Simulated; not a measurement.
# FeBiO3: exchange against the Hubbard U, a fit and a prediction

One exchange coupling of FeBiO3 was computed for several values of U. Fit a simple law to all rows but one, and predict the row left out.

Calculated with an electronic-structure code; PBEsol with U = 4.5 eV on Fe d; plane-wave spin-polarised DFT, collinear, default PAW files, exchange couplings from one run's states.

In doubt: couplings from runs with rigid moments are approximate, which bears on exchange couplings and what follows from them; warnings of the run leave room for a lower electronic state (in some of the runs), so energies may not be the lowest and differences between runs may mislead.

## Step 1: Starting point

It takes space group R3c (No. 161, trigonal). The conventional cell has a = 5.588 Å, b = 5.588 Å, c = 13.867 Å, α = 90.00°, β = 90.00°, γ = 120.00°. Nearest to Fe lie 6 O at 1.94 to 2.12 Å. Nearest to Bi lie 6 O at 2.31 to 2.52 Å. O has 2 Fe at 1.94 to 2.12 Å and 2 Bi at 2.31 to 2.52 Å nearest. Farther neighbours and most contacts between anions are not listed.

## Step 2: The reference run

Contents of input.yaml:

```yaml
crystal:
  lattice:
    - [2.7938, 1.6130011821, 4.6223333333]
    - [-2.7938, 1.6130011821, 4.6223333333]
    - [0.0, -3.2260023641, 4.6223333333]
  atoms:
    - { symbol: Fe, position: [0.2212, 0.2212, 0.2212], spin: 3.8 }
    - { symbol: Fe, position: [0.7212, 0.7212, 0.7212], spin: -3.8 }
    - { symbol: Bi, position: [0.0, 0.0, 0.0] }
    - { symbol: Bi, position: [0.5, 0.5, 0.5] }
    - { symbol: O, position: [0.3973, 0.5233, 0.9423] }
    - { symbol: O, position: [0.9423, 0.3973, 0.5233] }
    - { symbol: O, position: [0.5233, 0.9423, 0.3973] }
    - { symbol: O, position: [0.4423, 0.0233, 0.8973] }
    - { symbol: O, position: [0.0233, 0.8973, 0.4423] }
    - { symbol: O, position: [0.8973, 0.4423, 0.0233] }
magnetization:
  spin_polarized: true
kpoints:
  mp_grid: { grid: [8, 8, 8] }
  band_path:
    path:
      - [0.0, 0.0, 0.0]
      - [-0.5, -0.5, -0.5]
      - [-0.2478478898, -0.7521521102, -0.5]
      - [0.2478478898, -0.5, -0.2478478898]
      - [0.0, -0.5, 0.0]
      - [0.0, 0.0, 0.0]
      - [0.3739239449, -0.3739239449, 0.0]
    npoints: 11
hamiltonian:
  xc: pbesol
  hubbard:
    sites: [{ species: Fe, l: d, u_eff: 4.5, starting_ns: occupation_matrices }]
    projectors: ortho-atomic
scf:
  occupations: { method: fermi_dirac, width: 0.05 }
  lower_state_search: "off"
output:
  write_bands: true
  eigenstates:
    nscf_kmesh: { grid: [8, 8, 8] }
    top_band: c73
    exchange_couplings: { magnetic: [{ species: Fe }], moments: rigid }
checkpoint:
  read: ground.run
```

Started as:

```console
$ dft run input.yaml --threads 4 --pin off --max-ram 15360MiB --backend cpu --events-out ev --progress --plain --runs-dir out
```

Numbers of over 12 decimals in the logs are rounded to 6 here.

Output:

```text
[...]
k-point 1 ↑: bands = [... 45 lower, 9.9495, 10.1557, 10.2491, 10.4063, 13.2828, 13.3029, 13.3408, 14.3270, ... 11 higher]
  k-point 2 ↑: bands = [... 45 lower, 9.9431, 10.2666, 10.3634, 10.5479, 13.2736, 13.3297, 13.4178, 14.1554, ... 11 higher]
  k-point 89 ↓: bands = [... 45 lower, 10.2364, 10.5976, 10.5976, 10.6040, 13.1011, 13.3847, 13.3847, 14.0449, ... 11 higher]
Occupation matrices written to <dir>
[key lines of the parts left out:]
SCF converged after 15 iterations
Magnetization: 0.0000 μB (49.0000 up, 49.0000 down)
Free energy (F): -36740.102853 eV
Fermi energy:    11.955428 eV
```

Run time: 4.1 min. Hardware: 4 threads of Arm Neoverse V1, shared host; peak memory 2.2 GiB; 16 min of CPU time.

The state is antiferromagnetic, the couplings are taken by the formula for rigid moments, and E = −Σ J_ij e_i·e_j over ordered pairs of unit vectors. The series follows the Fe–Fe pairs at 3.97 Å that are the strongest in this run. The other runs read the same saved state with another U_eff and converge it again.

## Step 3: The series

| U (eV) | J (meV) | mean-field temperature (K) | largest moment (μB) | cheapest rotation on the mesh | gap |
| --- | --- | --- | --- | --- | --- |
| 0 | -23.72 | 1151 | 3.43 | not negative | open |
| 2.7 | ? | ? | ? | ? | ? |
| 4.5 | -19.76 | 915 | 3.77 | not negative | open |
| 6.3 | -17.72 | 815 | 3.85 | not negative | open |

The cheapest rotation is the lowest energy of a small turn of the moments; a negative one marks a state that is not the lowest by its couplings. Wanted: J at U = 2.7 eV.

## Step 4: The fit

As a first guess: antiferromagnetic exchange by virtual hops, direct or through an anion, goes as t²/(U + Δ) in its simplest form, with a hopping t and an offset Δ that U does not change. Then 1/|J| is a straight line in U: 1/|J| = a + b U.

| x = U | y = 1/\|J\| | x − x̄ | y − ȳ | fit |
| --- | --- | --- | --- | --- |
| 0 | 0.04216 | -3.6 | -0.00757 | 0.04184 |
| 4.5 | 0.05061 | 0.900 | 8.7e-4 | 0.05171 |
| 6.3 | 0.05643 | 2.70 | 0.00670 | 0.05565 |

With x̄ = 3.6 and ȳ = 0.04973, least squares gives b = Σ(x − x̄)(y − ȳ)/Σ(x − x̄)² = 0.002191 and a = ȳ − b x̄ = 0.04184. At x = 2.7 the line gives y = 0.04776, so J = -20.9 meV.

## Step 5: Outcome

```
J predicted by the fit                     : -20.9 meV
J of the withheld run                      : -21.9 meV
mean-field temperature of the withheld run : 1023 K
largest moment of the withheld run         : 3.68 μB
its cheapest rotation and gap              : not negative, open
```

What this shows: The fit predicts -20.9 meV, and the withheld run gave -21.9 meV: a miss of 4.4 %. The line holds the rows used within 3 % of J. No offset Δ is read from this fit. A straight line in J itself holds these rows as well or better (within 2 %), so the series does not single out the hopping form. At constrained moments the reference run gives -17.1 meV for these pairs.

To bear in mind: Couplings at rigid moments can miss size and sign. Temperatures are mean-field values for classical spins, which lie above the model's own transition. Against total energies, these couplings put the other orders at 76 meV («antiferro q=(0,1/2,1/2) +−+−», self-consistent 75), 119 meV («antiferro q=(0,0,1/2) +−+−», self-consistent 117), 124 meV («antiferro q=(1/2,1/2,1/2) +−+−», self-consistent 120) and 239 meV («ferro ++», self-consistent 270) a magnetic atom above «antiferro +−» (free energies at a smearing of 0.05 eV; pairs out to 11.9 Å, the last 1 Å of which moves the sums by up to 0.099 meV; q in fractions of the reciprocal vectors of the smallest cell). The cell is a database entry; whether it is the phase that this substance takes at low temperature was not checked, so the results belong to this structure alone. Left out of this account: 1 Monte Carlo run that failed a check (kept pairs that miss the full mean field or do not join the spins in all directions, a cold end out of equilibrium, or a doubtful anisotropy). The program's own search for lower states was off in the run that this rests on.

[Logs and program files are shortened in this print: banners, set-up blocks, solver, clock and traceback lines can be left out without a mark of their own.]

[Logs are printed without paths, hosts, clocks, repeated set-up lines and the standing remarks that a program may print on its own settings, such as how far it seeks lower states.]

[Hosts, paths, dates, database ids (printed as entryN), source tags and the programs' standing remarks are cut or masked in the printed files.]

[Where a cell is said to come from a database of computed structures, the database is the Materials Project.]
